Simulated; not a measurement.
**C (Fd-3m):Sc_C, thermodynamic levels from a 128-atom cell**

Charge states of Sc_C in C (Fd-3m), set against the band edges. Model: a cell of 128 host atoms with 1 C taken out and 1 Sc put in.

Method: place-levels on PBEsol runs: charge-transition levels and formation energies with image-charge correction and potential alignment at the atomic sites; PAW set soft_1.

The experiments to compare with:

“Enhanced Electron Emission Performance and Air‐Surface Stability in ScO‐Terminated Diamond for Thermionic Energy Converters” (2024, pmc:11600692) quotes from earlier work for C, diamond (bulk crystal): band gap (experimental band gap used as input) 5.47 eV [Literature experimental gap used as input, no source or temperature given; indirect gap …].

This is a report of a sequence of runs, with most program output left out.

## (1) The structure

The cell holds 128 atoms: 127 C and 1 Sc. Its edges and angles: a = 10.052 Å, b = 10.052 Å, c = 10.052 Å, α = 60.0°, β = 60.0°, γ = 60.0°. It derives from C (space group Fd-3m). Nearest the centre at fractional (0.500, 0.500, 0.500): Sc85 at 0.00 Å, C86 at 1.54 Å, C54 at 1.54 Å, C78 at 1.54 Å, C84 at 1.54 Å, C53 at 2.51 Å, C55 at 2.51 Å, C83 at 2.51 Å.

Known beforehand: the electronic dielectric constant, 5.87, and the static one, 5.87, from a response run on this crystal (DFPT, PBEsol) at that run's own cell.

The cell's shortest repeat is 10.1 Å.

## (2) What was run first

A transition level is the Fermi level at which two charge states cost the same, so each charge needs its own total energy, at its own relaxed structure.

Each atom starts 0.05 Å or so off its site in a random direction: a symmetric start keeps its symmetry, and would miss off-centre moves and Jahn–Teller distortions. Forces are taken at one point at (¼, ¼, ¼). The cell holds 1 electron more than the neutral one, with a uniform background that keeps it neutral on the whole.

The sampling was tested on the host first: at the k-points planned (1x1x1 shifted 0.25 0.25 0.25) its energy lies 0.034 eV an atom from the dense-mesh value, so the final energies take a denser sampling.

One of the inputs; charge, spin and start change from state to state.

File qm1.relax/input.yaml:

```yaml
crystal:
  lattice:
    - [0.0, 7.10752372, 7.10752372]
    - [7.10752372, 0.0, 7.10752372]
    - [7.10752372, 7.10752372, 0.0]
  atoms:
    - { symbol: C, position: [0.0, 0.0, 0.0] }
    - { symbol: C, position: [0.0625, 0.0625, 0.0625] }
[... 50 atom lines left out ...]
    - { symbol: C, position: [0.25, 0.5, 0.5] }
    - { symbol: C, position: [0.3125, 0.5625, 0.5625] }
    - { symbol: C, position: [0.25, 0.5, 0.75] }
    - { symbol: C, position: [0.3125, 0.5625, 0.8125] }
[... 4 atom lines left out ...]
    - { symbol: C, position: [0.25, 0.75, 0.5] }
[... 15 atom lines left out ...]
    - { symbol: C, position: [0.5, 0.25, 0.5] }
    - { symbol: C, position: [0.5625, 0.3125, 0.5625] }
    - { symbol: C, position: [0.5, 0.25, 0.75] }
    - { symbol: C, position: [0.5625, 0.3125, 0.8125] }
[... 2 atom lines left out ...]
    - { symbol: C, position: [0.5, 0.5, 0.25] }
    - { symbol: C, position: [0.5625, 0.5625, 0.3125] }
    - { symbol: Sc, position: [0.5, 0.5, 0.5] }
    - { symbol: C, position: [0.5625, 0.5625, 0.5625] }
    - { symbol: C, position: [0.5, 0.5, 0.75] }
[... 3 atom lines left out ...]
    - { symbol: C, position: [0.5, 0.75, 0.25] }
    - { symbol: C, position: [0.5625, 0.8125, 0.3125] }
    - { symbol: C, position: [0.5, 0.75, 0.5] }
[... 15 atom lines left out ...]
    - { symbol: C, position: [0.75, 0.25, 0.5] }
[... 5 atom lines left out ...]
    - { symbol: C, position: [0.75, 0.5, 0.25] }
[... 1 atom line left out ...]
    - { symbol: C, position: [0.75, 0.5, 0.5] }
[... 10 atom lines left out ...]
    - { symbol: C, position: [0.8125, 0.8125, 0.8125] }
  host:
    repeats: [4, 4, 4]
    atoms:
      - { symbol: C, position: [0.0, 0.0, 0.0] }
      - { symbol: C, position: [0.25, 0.25, 0.25] }
total_charge: -1
basis:
  ecutwfc: 420
  xc_grid: 2
hamiltonian:
  xc: pbesol
  pseudopotentials: { kind: paw, paw: { folder: soft_1 }, xc_functional: pbe }
kpoints:
  mp_grid: { grid: [1, 1, 1], shift: [0.25, 0.25, 0.25] }
scf:
  occupations: { method: fixed }
  max_iter: 60
output:
  forces: true
  charged_corrections:
    epsilon: 5.87
    static_epsilon: 5.87
    defect_position: [0.5, 0.5, 0.5]
relax:
  f_tol: 0.02
  max_steps: 80
  random_displacement: { amplitude: 0.05, seed: 942 }
checkpoint:
  write: "../qm1.relax.run"
  compress: false
  write_wavefunctions: true
  write_every: 100000
```

The run is started by

```console
$ dft run input.yaml --threads 4 --pin off --max-ram 15073MiB --backend cpu --events-out ev --progress --plain --runs-dir out
```

Defect states can disperse in a cell of this size, so the energy is taken again at a 2×2×2 shifted mesh, on the relaxed structure.

The run of this state that the levels use, under PBEsol:

File qm1.point/input.yaml:

```yaml
crystal:
  checkpoint: "../qm1.relax.run"
  host: checkpoint
total_charge: -1
basis:
  ecutwfc: 420
  xc_grid: 2
hamiltonian:
  xc: pbesol
  pseudopotentials: { kind: paw, paw: { folder: soft_1 }, xc_functional: pbe }
kpoints:
  mp_grid: { grid: [2, 2, 2], shift: [0.5, 0.5, 0.5] }
scf:
  occupations: { method: fermi_dirac, width: 0.01 }
  max_iter: 60
output:
  forces: true
  eigenvalues: true
  charged_corrections:
    epsilon: 5.87
    static_epsilon: 5.87
    defect_position: [0.5, 0.5, 0.5]
  eigenstates: { localisation: true }
  populations: true
  band_densities: [{ bands: [v1, v1] }, { bands: [c1, c1] }]
  write_density: true
  write_potential: true
  volumetric_format: npy
  elf: true
checkpoint:
  read: "../qm1.relax.run"
  write: "../qm1.point.run"
  compress: false
  write_wavefunctions: false
  write_every: 100000
```

Relaxations under PBEsol at one point at (¼, ¼, ¼); times on 4 threads of Arm Neoverse V2, shared host:

```
charge  moment (μB)  occupations    outcome  steps  largest displacement against the far atoms (Å)     time
    −1            0        fixed  converged     13                                            0.41  2.9 min
    −1            2        fixed  converged     13                                            0.48  6.8 min
     0            1        fixed  converged     16                                            0.46  8.2 min
    +1            0        fixed  converged     23                                            0.50  5.1 min
    +1            2        fixed  converged     12                                            0.43  7.2 min
```

Single points under PBEsol at a 2×2×2 shifted mesh; times on 4 threads of Arm Neoverse V2, shared host:

```
charge  moment (μB)  occupations    outcome     time
    −1            0  fermi-dirac  converged  2.1 min
    −1            2  fermi-dirac  converged  4.4 min
     0            1  fermi-dirac  converged  3.9 min
    +1            0  fermi-dirac  converged     73 s
    +1            2  fermi-dirac  converged  3.9 min
```

Distances (Å) from Sc85 to the nearest atoms after relaxation with PBEsol:

```
charge  moment (μB)      1.      2.      3.      4.      5.      6.
    −1            0  C 1.85  C 1.85  C 1.85  C 2.06  C 2.25  C 2.25
    −1            2  C 1.84  C 1.84  C 1.97  C 1.99  C 2.31  C 2.31
     0            1  C 1.85  C 1.85  C 1.89  C 2.04  C 2.24  C 2.24
    +1            0  C 1.84  C 1.84  C 1.97  C 2.01  C 2.25  C 2.25
    +1            2  C 1.88  C 1.88  C 1.88  C 2.05  C 2.24  C 2.24
```

## (3) Levels against the band edges, PBEsol

A charged cell interacts with its images and the background, and its potential has another zero than the host's. place-levels removes the first by a point-charge model, screened by the static dielectric constant since the ions have relaxed around the charge, and the second by comparing potentials at atoms far from the defect.

The host is a run of the defect-free crystal in the same cutoffs, grids and k-points, so that basis and sampling errors cancel in part in the differences. The host is run in a cell of 2 atoms on a matching mesh. Its band edges are searched through the zone by a band path, so the gap is smaller than, or equal to, that on the mesh. Chemical potentials are energies per atom of C (diamond) and Sc (hcp), run with the same functional and cutoff. Carbon is taken as diamond, which semilocal functionals can put about 0.1 eV an atom over graphite.

File levels.point.yaml:

```yaml
host:
  run: host.point.run
states: [qm1.point.run, qm1_M2.point.run, q0_M1.point.run, qp1.point.run, qp1_M2.point.run]
geometry_from:
  qm1.point.run: qm1.relax.run
  qm1_M2.point.run: qm1_M2.relax.run
  q0_M1.point.run: q0_M1.relax.run
  qp1.point.run: qp1.relax.run
  qp1_M2.point.run: qp1_M2.relax.run
  host.point.run: host.relax.run
chemical_potentials:
  C:
    energy: -246.668769
    dataset: "<sha256 of the dataset>"
  Sc:
    energy: -2111.370851
    dataset: <sha256 of the dataset>
epsilon: 5.87
static_epsilon: 5.87
vertical:
  - { from: qm1.point.run, to: qm1.point_neutral.run }
  - { from: qm1_M2.point.run, to: qm1_M2.point_neutral.run }
  - { from: qp1.point.run, to: qp1.point_neutral.run }
  - { from: qp1_M2.point.run, to: qp1_M2.point_neutral.run }
```

The run is started by

```console
$ dft place-levels levels.point.yaml -- --threads 4 --pin off --max-ram 15073MiB
```

It took 0.77 s on 4 threads of Arm Neoverse V2, shared host.

Levels between the charges placed, in eV above the valence top:

```
        gap (eV)  (+1/0)  (0/−1)
PBEsol      4.02    0.51    1.71
```

Corrections by state:

```
charge  moment (μB)  image terms and alignment (eV)  band filling (eV)  ε used  over the lowest of its charge, as the program ranks them, band filling apart (eV)
    +1          0.0                           0.555                  -    5.87                                                                              0.000
     0          1.0                           0.000                  -       -                                                                              0.000
    −1          0.0                           0.134                  -    5.87                                                                              0.000
    +1          2.0                           0.558                  -    5.87                                                                              0.165
    −1          2.0                           0.098                  -    5.87                                                                              2.701
```

The charged structures listed were also run neutral, and place-levels reads from each pair, by the potential or the spins, how wide the charge is by which they differ; that can be the carrier of either run.

```
charge  rms radius (Å)  spread where it is widest against the cell (Å)  wide from (Å)  reading
    +1             2.8                                            1.85           1.42     wide
    −1             2.5                                            1.47           1.42     wide
```

The neutral runs of these pairs need not share the spin of the lowest neutral state, and very wide values only mean spread over the cell.

From the program's caveats on the states, each cut to its opening words:

- charge +1: it parts from the run at its places by a charge that spreads by about 1.8 Å along one vector (1.4 Å or more is wide), by its potential at epsilon 5.87, taken [...]
- charge +1: the far atoms show a dipole or second moment of the defect's charge, for which the correction takes or leaves out 0.055 eV: further moments aren't read, and [...]
- charge −1, +1 (2 μB): it parts from the run at its places by a charge that spreads by about 1.5 Å along one vector (1.4 Å or more is wide), by its potential at epsilon 5.87, taken [...]
- charge −1: its alignment with the host at atomic sites is doubtful: the mean over the far sites moves by +0.0629 eV from their farther parts to their nearer, more than [...]
- charge −1 (2 μB): it parts from the run at its places by a charge that spreads by about 1.9 Å along one vector (1.4 Å or more is wide), by its potential at epsilon 5.87, taken [...]
- charge −1 (2 μB): its moments are held at its close (magnetization.spin_locking), by a field of 1.217 eV a Bohr magneton, and its energy and levels are of the state that this [...]

Chemical potentials of the elements' reference phases, run alike. Formation energy by charge state (elemental references; gap 4.02 eV):

```
charge  at valence top (eV)  at conduction bottom (eV)  correction included (eV)
    +1                11.47                      15.49                      0.55
     0                11.98                      11.98                      0.00
    −1                13.69                       9.67                      0.13
```

| Fermi level (eV) | lowest formation energy (eV) |
| --- | --- |
| 0.00 | 11.47 |
| 0.37 | 11.84 |
| 0.73 | 11.98 |
| 1.10 | 11.98 |
| 1.46 | 11.98 |
| 1.83 | 11.86 |
| 2.19 | 11.49 |
| 2.56 | 11.13 |
| 2.92 | 10.76 |
| 3.29 | 10.40 |
| 3.65 | 10.03 |
| 4.02 | 9.67 |

## (4) The same at the relaxations' own k-points

The relaxations' own energies give the levels at their sampling, for comparison.

File levels.relax_mesh.yaml:

```yaml
host:
  run: host.relax.run
states: [qm1.relax.run, qm1_M2.relax.run, q0_M1.relax.run, qp1.relax.run, qp1_M2.relax.run]
chemical_potentials:
  C:
    energy: -246.668769
    dataset: "<sha256 of the dataset>"
  Sc:
    energy: -2111.370851
    dataset: <sha256 of the dataset>
```

The run is started by

```console
$ dft place-levels levels.relax_mesh.yaml -- --threads 4 --pin off --max-ram 15073MiB
```

It took 0.22 s on 4 threads.

Levels between neighbouring charges, in eV above the valence top:

```
                        gap (eV)  (+1/0)  (0/−1)
one point at (¼, ¼, ¼)      4.01    0.54    1.65
  a 2×2×2 shifted mesh      4.02    0.51    1.71
```

Going from one point at (¼, ¼, ¼) to a 2×2×2 shifted mesh moves the levels that carry no band-filling term by up to 0.06 eV and formation energies against the elements by up to 0.80 eV.

## (5) Results

| Property | Result |
| --- | --- |
| gap of the host | 4.02 eV (PBEsol) |
| level (plus 1/0) | 0.51 eV above the valence top |
| level (0/minus 1) | 1.71 eV above the valence top |
| lowest of the charges placed, just above the valence top (0.02 eV) | +1 |
| lowest of the charges placed, just below the conduction bottom (0.02 eV) | −1 |
| lowest formation energy at mid-gap of the charges run, elemental references | 11.68 eV |

Of the charges placed (−1, 0 and +1), the lowest changes at 0.51 eV (+1/0) and 1.71 eV (0/−1) above the valence top, in a gap of 4.02 eV. (+1/0) lies nearer to a band edge than the share of the finite-size correction in it (0.55 eV), and that correction holds for a localised charge alone. Charges above +1 and below −1 were not placed, so these runs say nothing of levels that involve them. States placed: +1 at 0 μB and 2 μB; 0 at 1 μB; −1 at 0 μB and 2 μB. Other spin states or structures, where not listed, weren't placed. Sc is taken at its element; compounds, which aren't counted here, bound the chemical potentials and would shift these formation energies. Going from one point at (¼, ¼, ¼) to a 2×2×2 shifted mesh moves the levels that carry no band-filling term by up to 0.06 eV and formation energies against the elements by up to 0.80 eV. The program doubts the alignment of potentials for at least one state, a sign that the cell is small. Limits: PBEsol makes the gap too small and tends to spread out bound carriers; force components of up to 0.51 eV/Å remain in a run at the final settings.

Calculation against experiment:

```
                             quantity  measured           PBEsol
band gap (least gap of the host) (eV)      5.47  4.02 (-1.45 eV)
```

Measured values from pmc:11600692 (2024).

Verdict: The band gap is off by -1.45 eV: a clear miss. Local and semilocal functionals usually give gaps below the measured ones. Zero-point and thermal motion shift the measured gap.

[Logs are printed without paths, hosts, clocks, repeated set-up lines and the standing remarks that a program may print on its own settings, such as how far it seeks lower states.]

[Hosts, paths, dates, database ids (printed as entryN), source tags and the programs' standing remarks are cut or masked in the printed files.]

[Where a table of states has a column of steps, it counts the stored structures, which are thinned; the runs took as many ionic steps or more.]

[A defect's name tells the site on which it was built; relaxed atoms can leave that site.]

[For some hosts the program warned that the k-mesh of the response run may be too coarse for force constants and the static dielectric constant; such warnings are not shown here.]
